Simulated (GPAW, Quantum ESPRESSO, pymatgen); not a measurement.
**Titanium: a ladder of relaxations against experiment**

A determination of Titanium (Acta Geologica Sinica 87 1275 2013; from the Crystallography Open Database) has the symmetry P6_3/mmc by its coordinates and, in the standard setting, a = 2.9500 Å, c = 4.6860 Å; the temperature isn't stated. Of 1 other database entry left by a screen for date, conditions and known doubts (one for each paper, copies merged, outliers from papers on other subjects dropped), 1 agrees within 0.3 % on the edges; its volume differs by -0.1 %. An edge of 2.9536 Å at 298 K is reported in arxiv:2402.07147. The database also has entries of this formula in Im-3m, Fm-3m and P6/mmm, which weren't examined. The calculations give a static lattice, without the thermal and zero-point expansion that the measured cell holds, so a cell somewhat smaller than measured can be the better one. How near does each level of theory come, and at what cost?

Main program and level: Quantum ESPRESSO 7.5; plane-wave DFT, scalar-relativistic, without spin-orbit coupling; levels PBE, PBEsol, vdW-DF-cx, rVV10, rev-vdW-DF2 and PBE-D3(BJ), program as each step says.

**1. Starting point**

Symmetry: P6_3/mmc, No. 194, hexagonal system. Conventional cell: a = 2.950 Å, b = 2.950 Å, c = 4.686 Å, α = 90.00°, β = 90.00°, γ = 120.00°. Nearest to Ti lie 12 Ti at 2.90 to 2.95 Å.

**2. PBE, the base run (Quantum ESPRESSO, GBRV 1.5 ultrasoft)**

The work starts with PBE at the base settings of this series. The cutoff is 544 eV.

pw.in

```
&control
  calculation = 'vc-relax'
  pseudo_dir = './'
  outdir = './tmp'
  disk_io = 'none'
  tstress = .true.
  tprnfor = .true.
  forc_conv_thr = 3.89e-04
  etot_conv_thr = 1.0e-4
  nstep = 60
/
&system
  ibrav = 0
  nat = 2
  ntyp = 1
  ecutwfc = 40
  ecutrho = 240
  occupations = 'smearing'
  smearing = 'fd'
  degauss = 0.00367
/
&electrons
  conv_thr = 1.0e-08
  mixing_beta = 0.4
  electron_maxstep = 120
/
&ions
/
&cell
  press_conv_thr = 0.15
/
ATOMIC_SPECIES
  Ti 47.867 ti_pbe_v1.4.uspp.F.UPF
CELL_PARAMETERS angstrom
  2.95000000 0.00000000 0.00000000
  -1.47500000 2.55477494 0.00000000
  0.00000000 0.00000000 4.68600000
ATOMIC_POSITIONS crystal
  Ti 0.33333333 0.66666667 0.25000000
  Ti 0.66666667 0.33333333 0.75000000
K_POINTS automatic
  13 13 7 0 0 0
```

Started as:

```console
$ OMP_NUM_THREADS=1 mpirun -n 4 pw.x -nk 4 -in pw.in > pw.x.log
```

The log of the run:

```text
Program PWSCF v.7.5 starts

     This program is part of the open-source Quantum ESPRESSO suite
     for quantum simulation of materials; please cite
         "P. Giannozzi et al., J. Phys.:Condens. Matter 21 395502 (2009);
         "P. Giannozzi et al., J. Phys.:Condens. Matter 29 465901 (2017);
         "P. Giannozzi et al., J. Chem. Phys. 152 154105 (2020);
          URL
     in publications or presentations arising from this work. More details at

     Parallel version (MPI & OpenMP), running on       4 processor cores
     Number of MPI processes:                 4
     Threads/MPI process:                     1

     MPI processes distributed on     1 nodes
     96209 MiB available memory on the printing compute node when the environment starts

     Current dimensions of program PWSCF are:
     Max number of different atomic species (ntypx) = 10
     Max number of k-points (npk) =  40000
     Max angular momentum in pseudopotentials (lmaxx) =  4
     Message from routine setup:
     using ibrav=0 with symmetry is DISCOURAGED, use correct ibrav instead

     K-points division:     npool     =       4
     Subspace diagonalization in iterative solution of the eigenvalue problem:
     a serial algorithm will be used

     G-vector sticks info
     --------------------
     sticks:   dense  smooth     PW     G-vecs:    dense   smooth      PW
     Sum         511     349    109                14989     8147    1411

     Using Slab Decomposition

     bravais-lattice index     =            0
     lattice parameter (alat)  =       5.5747  a.u.
     unit-cell volume          =     238.3272 (a.u.)^3
     number of atoms/cell      =            2
     number of atomic types    =            1
     number of electrons       =        24.00
     number of Kohn-Sham states=           16
     kinetic-energy cutoff     =      40.0000  Ry
     charge density cutoff     =     240.0000  Ry
     scf convergence threshold =      1.0E-08
     mixing beta               =       0.4000
     number of iterations used =            8  plain     mixing
     energy convergence thresh.=      1.0E-04
     force convergence thresh. =      3.9E-04
     press convergence thresh. =      1.5E-01
     Exchange-correlation=  SLA  PW   PBX  PBC
                           (   1   4   3   4   0   0   0)
     nstep                     =           60

     celldm(1)=   5.574692  celldm(2)=   0.000000  celldm(3)=   0.000000
     celldm(4)=   0.000000  celldm(5)=   0.000000  celldm(6)=   0.000000

     crystal axes: (cart. coord. in units of alat)
               a(1) = (   1.000000   0.000000   0.000000 )
               a(2) = (  -0.500000   0.866025   0.000000 )
               a(3) = (   0.000000   0.000000   1.588475 )

     reciprocal axes: (cart. coord. in units 2 pi/alat)
               b(1) = (  1.000000  0.577350 -0.000000 )
               b(2) = (  0.000000  1.154701  0.000000 )
               b(3) = (  0.000000 -0.000000  0.629535 )

     PseudoPot. # 1 for Ti read from file:
     ./ti_pbe_v1.4.uspp.F.UPF
     Pseudo is Ultrasoft + core correction, Zval = 12.0
     Generated by new atomic code, or converted to UPF format
     Using radial grid of  851 points,  6 beta functions with:
                l(1) =   0
                l(2) =   0
                l(3) =   1
                l(4) =   1
                l(5) =   2
                l(6) =   2
     Q(r) pseudized with  6 coefficients,  rinner =    1.000   1.000   1.000
                                                       1.000   1.000

     atomic species   valence    mass     pseudopotential
     Ti               12.00    47.86700     Ti( 1.00)

     24 Sym. Ops., with inversion, found (12 have fractional translation)

   Cartesian axes

     site n.     atom                  positions (alat units)
         1        Ti     tau(   1) = (  -0.0000000   0.5773503   0.3971186  )
         2        Ti     tau(   2) = (   0.5000000   0.2886751   1.1913559  )

     number of k points=    84  Fermi-Dirac smearing, width (Ry)=  0.0037
     [... k-point list left out ...]

     Dense  grid:    14989 G-vectors     FFT dimensions: (  27,  27,  48)

     Smooth grid:     8147 G-vectors     FFT dimensions: (  24,  24,  36)

     Estimated max dynamical RAM per process >      28.68 MB

     Estimated total dynamical RAM >     103.73 MB

     Check: negative core charge=   -0.000010

     Initial potential from superposition of free atoms

     starting charge      21.9999, renormalised to      24.0000

     negative rho (up, down):  3.356E-03 0.000E+00
     Starting wfcs are   20 randomized atomic wfcs

     total cpu time spent up to now is        0.6 secs

     per-process dynamical memory:    20.1 Mb

     Self-consistent Calculation

     iteration #  1     ecut=    40.00 Ry     beta= 0.40
     Davidson diagonalization with overlap
     ethr =  1.00E-02,  avg # of iterations =  3.8

     negative rho (up, down):  3.388E-03 0.000E+00

     total cpu time spent up to now is        1.3 secs

     total energy              =    -238.31137425 Ry
     estimated scf accuracy    <       1.26498479 Ry

     iteration #  2     ecut=    40.00 Ry     beta= 0.40
     Davidson diagonalization with overlap
     ethr =  5.27E-03,  avg # of iterations =  2.0

[...]
kinetic-energy cutoff     =      40.0000  Ry
     charge density cutoff     =     240.0000  Ry
     scf convergence threshold =      1.0E-10
     mixing beta               =       0.4000
     number of iterations used =            8  plain     mixing
     press convergence thresh. =      1.5E-01
     Exchange-correlation=  SLA  PW   PBX  PBC
                           (   1   4   3   4   0   0   0)

     celldm(1)=   5.574692  celldm(2)=   0.000000  celldm(3)=   0.000000
     celldm(4)=   0.000000  celldm(5)=   0.000000  celldm(6)=   0.000000

     crystal axes: (cart. coord. in units of alat)
               a(1) = (   0.996021   0.000000   0.000000 )
               a(2) = (  -0.498010   0.862579   0.000000 )
               a(3) = (  -0.000000  -0.000000   1.577173 )

     reciprocal axes: (cart. coord. in units 2 pi/alat)
               b(1) = (  1.003995  0.579657  0.000000 )
               b(2) = ( -0.000000  1.159314  0.000000 )
               b(3) = ( -0.000000 -0.000000  0.634046 )

     PseudoPot. # 1 for Ti read from file:
     ./ti_pbe_v1.4.uspp.F.UPF
     Pseudo is Ultrasoft + core correction, Zval = 12.0
     Generated by new atomic code, or converted to UPF format
     Using radial grid of  851 points,  6 beta functions with:
                l(1) =   0
                l(2) =   0
                l(3) =   1
                l(4) =   1
                l(5) =   2
                l(6) =   2
     Q(r) pseudized with  6 coefficients,  rinner =    1.000   1.000   1.000
                                                       1.000   1.000

     atomic species   valence    mass     pseudopotential
     Ti               12.00    47.86700     Ti( 1.00)

     24 Sym. Ops., with inversion, found (12 have fractional translation)

   Cartesian axes

     site n.     atom                  positions (alat units)
         1        Ti     tau(   1) = (  -0.0000000   0.5750528   0.3942931  )
         2        Ti     tau(   2) = (   0.4980104   0.2875264   1.1828794  )

     number of k points=    84  Fermi-Dirac smearing, width (Ry)=  0.0037
     [... k-point list left out ...]

     Dense  grid:    14797 G-vectors     FFT dimensions: (  27,  27,  48)

     Smooth grid:     8075 G-vectors     FFT dimensions: (  24,  24,  36)

     Estimated max dynamical RAM per process >      28.47 MB

     Estimated total dynamical RAM >     103.06 MB

     Check: negative core charge=   -0.000010

     Initial potential from superposition of free atoms

     starting charge      21.9999, renormalised to      24.0000

[...]
Starting wfcs are   20 randomized atomic wfcs

[...]
per-process dynamical memory:    33.1 Mb

     Self-consistent Calculation

[...]
c_bands:  1 eigenvalues not converged
     c_bands:  3 eigenvalues not converged
     c_bands:  1 eigenvalues not converged
     c_bands:  1 eigenvalues not converged
[...]
total energy              =    -238.50171569 Ry
[...]
iteration #  9     ecut=    40.00 Ry     beta= 0.40
     Davidson diagonalization with overlap
     ethr =  2.28E-09,  avg # of iterations =  2.5

[...]
total cpu time spent up to now is       34.3 secs

     total energy              =    -238.50171580 Ry
     estimated scf accuracy    <       0.00000002 Ry

     iteration # 10     ecut=    40.00 Ry     beta= 0.40
     Davidson diagonalization with overlap
     ethr =  7.65E-11,  avg # of iterations =  4.5

[...]
total cpu time spent up to now is       34.9 secs

     total energy              =    -238.50171581 Ry
     estimated scf accuracy    <       0.00000002 Ry

     iteration # 11     ecut=    40.00 Ry     beta= 0.40
     Davidson diagonalization with overlap
     ethr =  7.65E-11,  avg # of iterations =  2.1

     negative rho (up, down):  2.427E-03 0.000E+00

     total cpu time spent up to now is       35.4 secs

     total energy              =    -238.50171581 Ry
     estimated scf accuracy    <          1.3E-09 Ry

     iteration # 12     ecut=    40.00 Ry     beta= 0.40
     Davidson diagonalization with overlap
     ethr =  5.61E-12,  avg # of iterations =  4.4

     negative rho (up, down):  2.427E-03 0.000E+00

     total cpu time spent up to now is       36.1 secs

     total energy              =    -238.50171581 Ry
     estimated scf accuracy    <          7.8E-10 Ry

     iteration # 13     ecut=    40.00 Ry     beta= 0.40
     Davidson diagonalization with overlap
     ethr =  3.23E-12,  avg # of iterations =  2.0

     negative rho (up, down):  2.427E-03 0.000E+00

     total cpu time spent up to now is       36.6 secs

     End of self-consistent calculation
     [... eigenvalues left out ...]
     the Fermi energy is    13.3889 ev

!    total energy              =    -238.50171581 Ry
     estimated scf accuracy    <          6.9E-11 Ry
     smearing contrib. (-TS)   =      -0.00131968 Ry
     internal energy E=F+TS    =    -238.50039613 Ry

     The total energy is F=E-TS. E is the sum of the following terms:
     one-electron contribution =     -81.08954837 Ry
     hartree contribution      =      48.52447721 Ry
     xc contribution           =     -36.07443898 Ry
     ewald contribution        =    -169.86088600 Ry

     convergence has been achieved in  13 iterations

     negative rho (up, down):  2.427E-03 0.000E+00

     Forces acting on atoms (cartesian axes, Ry/au):

     atom    1 type  1   force =     0.00000000    0.00000000    0.00000000
     atom    2 type  1   force =    -0.00000000   -0.00000000   -0.00000000

     Total force =     0.000000     Total SCF correction =     0.000000

     Computing stress (Cartesian axis) and pressure

     negative rho (up, down):  2.427E-03 0.000E+00
          total   stress  (Ry/bohr**3)                   (kbar)     P=       -0.08
  -0.00000052  -0.00000000   0.00000000           -0.08       -0.00        0.00
  -0.00000000  -0.00000052   0.00000000           -0.00       -0.08        0.00
   0.00000000   0.00000000  -0.00000067            0.00        0.00       -0.10

     Message from routine punch:
     Nothing written, as per user request (disk_io='none')

     [... timings left out ...]
=------------------------------------------------------------------------------=
   JOB DONE.
=------------------------------------------------------------------------------=
```

It took 37 s on 4 MPI ranks of Arm Neoverse V1, shared host; peak memory 0.26 GiB.

Relaxation path:

| step | energy less that of the first step (eV) | largest force (eV/Å) | volume (Å³) |
| --- | --- | --- | --- |
| 1 | 0.0000 | 0.0000 | 35.32 |
| 2 | -0.0023 | 0.0000 | 35.02 |
| 3 | -0.0029 | 0.0000 | 34.78 |
| 4 | -0.0029 | 0.0000 | 34.78 |
| 5 | -0.0029 | 0.0000 | 34.78 |
| 6 | -0.0029 | 0.0000 | 34.79 |
| 7 | -0.0029 | 0.0000 | 34.79 |
| 8 | -0.0028 | 0.0000 | 34.79 |

| conventional cell, symmetrised | before | after | change |
| --- | --- | --- | --- |
| a (Å) | 2.950 | 2.938 | -0.4 % |
| b (Å) | 2.950 | 2.938 | -0.4 % |
| c (Å) | 4.686 | 4.653 | -0.7 % |
| volume (Å³/atom) | 17.66 | 17.39 | -1.5 % |

The relaxed structure:

```xyz
2
Lattice="2.9383 0.0000 0.0000 -1.4691 2.5446 0.0000 0.0000 0.0000 4.6527" Properties=species:S:1:pos:R:3 pbc="T T T"
Ti    0.0000    1.6964    1.1632
Ti    1.4691    0.8482    3.4895
```

Quantum ESPRESSO ends a cell relaxation with one calculation on a basis chosen anew, whose energy isn't comparable with those of the walk. The program keeps the symmetry of the start, so no distortion to lower symmetry was tested.

Conventional cell: a = 2.9383 Å (-0.40 %), c = 4.6527 Å (-0.71 %); volume 17.393 Å³ an atom.

PBE: volume error -1.5 %.

**3. PBEsol**

PBEsol was built with lattice constants of solids in mind.

pw.in, as its differences from that of step 2:

```diff
@@ -32,3 +32,3 @@
 ATOMIC_SPECIES
-  Ti 47.867 ti_pbe_v1.4.uspp.F.UPF
+  Ti 47.867 ti_pbesol_v1.4.uspp.F.UPF
 CELL_PARAMETERS angstrom
```

The log of the run:

```text
[banner, memory and clock lines left out]
Program PWSCF v.7.5 starts

          URL

     Message from routine setup:
     using ibrav=0 with symmetry is DISCOURAGED, use correct ibrav instead

     G-vector sticks info

     bravais-lattice index     =            0
     lattice parameter (alat)  =       5.5747  a.u.
     unit-cell volume          =     238.3272 (a.u.)^3
     number of atoms/cell      =            2
[...]
Computing stress (Cartesian axis) and pressure

     negative rho (up, down):  2.113E-03 0.000E+00
          total   stress  (Ry/bohr**3)                   (kbar)     P=       -0.05
[...]
0.00000000   0.00000018  -0.00000000            0.00        0.03       -0.00
  -0.00000000  -0.00000000  -0.00000132           -0.00       -0.00       -0.19

     Message from routine punch:
     Nothing written, as per user request (disk_io='none')

     [... timings left out ...]
[key lines of the parts left out:]
!    total energy              =    -238.29099319 Ry
the Fermi energy is    13.8872 ev
convergence has been achieved in  12 iterations
```

The job ended after 36 s (4 MPI ranks; peak memory 0.26 GiB).

Conventional cell: a = 2.8993 Å (-1.72 %), c = 4.5954 Å (-1.93 %); volume 16.727 Å³ an atom.

PBEsol: volume error -5.3 %, against -1.5 % for PBE; the edges move by 1.33 % at most.

**4. vdW-DF-cx**

vdW-DF-cx is a nonlocal functional that holds dispersion in the density itself; it runs on the PBE potentials.

pw.in, as its differences from that of step 3:

```diff
@@ -20,2 +20,3 @@
   degauss = 0.00367
+  input_dft = 'vdw-df-cx'
 /
@@ -32,3 +33,3 @@
 ATOMIC_SPECIES
-  Ti 47.867 ti_pbesol_v1.4.uspp.F.UPF
+  Ti 47.867 ti_pbe_v1.4.uspp.F.UPF
 CELL_PARAMETERS angstrom
```

The log of the run:

```text
[banner, memory and clock lines left out]
Program PWSCF v.7.5 starts

          URL

     IMPORTANT: XC functional enforced from input :
     Exchange-correlation= VDW-DF-CX
                           (   1   4  27   0   1   0   0)
     Any further DFT definition will be discarded
     Please, verify this is what you really want

     Message from routine setup:
     using ibrav=0 with symmetry is DISCOURAGED, use correct ibrav instead

[...]
0.00000000   0.00000000   0.00000033            0.00        0.00        0.05

     Message from routine punch:
     Nothing written, as per user request (disk_io='none')

     [... timings left out ...]
Note: The following floating-point exceptions are signalling: IEEE_UNDERFLOW_FLAG
Note: The following floating-point exceptions are signalling: IEEE_UNDERFLOW_FLAG
Note: The following floating-point exceptions are signalling: IEEE_UNDERFLOW_FLAG
Note: The following floating-point exceptions are signalling: IEEE_UNDERFLOW_FLAG
[key lines of the parts left out:]
!    total energy              =    -238.39321453 Ry
the Fermi energy is    13.8717 ev
convergence has been achieved in  11 iterations
```

Elapsed: 58 s, on 4 MPI ranks; peak memory 0.33 GiB; 3.9 min of CPU time.

Conventional cell: a = 2.9020 Å (-1.63 %), c = 4.6000 Å (-1.84 %); volume 16.775 Å³ an atom.

vdW-DF-cx: volume error -5.0 %, against -1.5 % for PBE; the edges move by 1.23 % at most.

**5. PBE, fixed cell**

Holding the measured cell shows how hard the functional pushes on it.

pw.in, as its differences from that of step 4:

```diff
@@ -1,3 +1,3 @@
 &control
-  calculation = 'vc-relax'
+  calculation = 'relax'
   pseudo_dir = './'
@@ -20,3 +20,2 @@
   degauss = 0.00367
-  input_dft = 'vdw-df-cx'
 /
@@ -28,5 +27,2 @@
 &ions
-/
-&cell
-  press_conv_thr = 0.15
 /
```

The log of the run:

```text
[banner, memory and clock lines left out]
Program PWSCF v.7.5 starts

          URL

     Message from routine setup:
     using ibrav=0 with symmetry is DISCOURAGED, use correct ibrav instead

     G-vector sticks info

     bravais-lattice index     =            0
     lattice parameter (alat)  =       5.5747  a.u.
     unit-cell volume          =     238.3272 (a.u.)^3
     number of atoms/cell      =            2
[...]
bfgs converged in   1 scf cycles and   0 bfgs steps
     (criteria: energy <  1.0E-04 Ry, force <  3.9E-04 Ry/Bohr)

     End of BFGS Geometry Optimization

     Final energy             =    -238.5015109379 Ry
Begin final coordinates

ATOMIC_POSITIONS (crystal)
Ti               0.3333333300        0.6666666700        0.2500000000
Ti               0.6666666700        0.3333333300        0.7500000000
End final coordinates

     Message from routine punch:
     Nothing written, as per user request (disk_io='none')

     [... timings left out ...]
[key lines of the parts left out:]
!    total energy              =    -238.50151094 Ry
the Fermi energy is    13.1502 ev
convergence has been achieved in  12 iterations
```

It took 8.1 s on 4 MPI ranks; peak memory 0.25 GiB; 32 s of CPU time.

Fixed cell: the pressure is -1.6 GPa, so this level wants a smaller cell.

[end of part 1 of 2]

[Logs are printed without paths, hosts, clocks, repeated set-up lines and the standing remarks that a program may print on its own settings, such as how far it seeks lower states.]

[Hosts, paths, dates, database ids (printed as entryN), source tags and the programs' standing remarks are cut or masked in the printed files.]

[Quantum ESPRESSO's closing line is left out.]
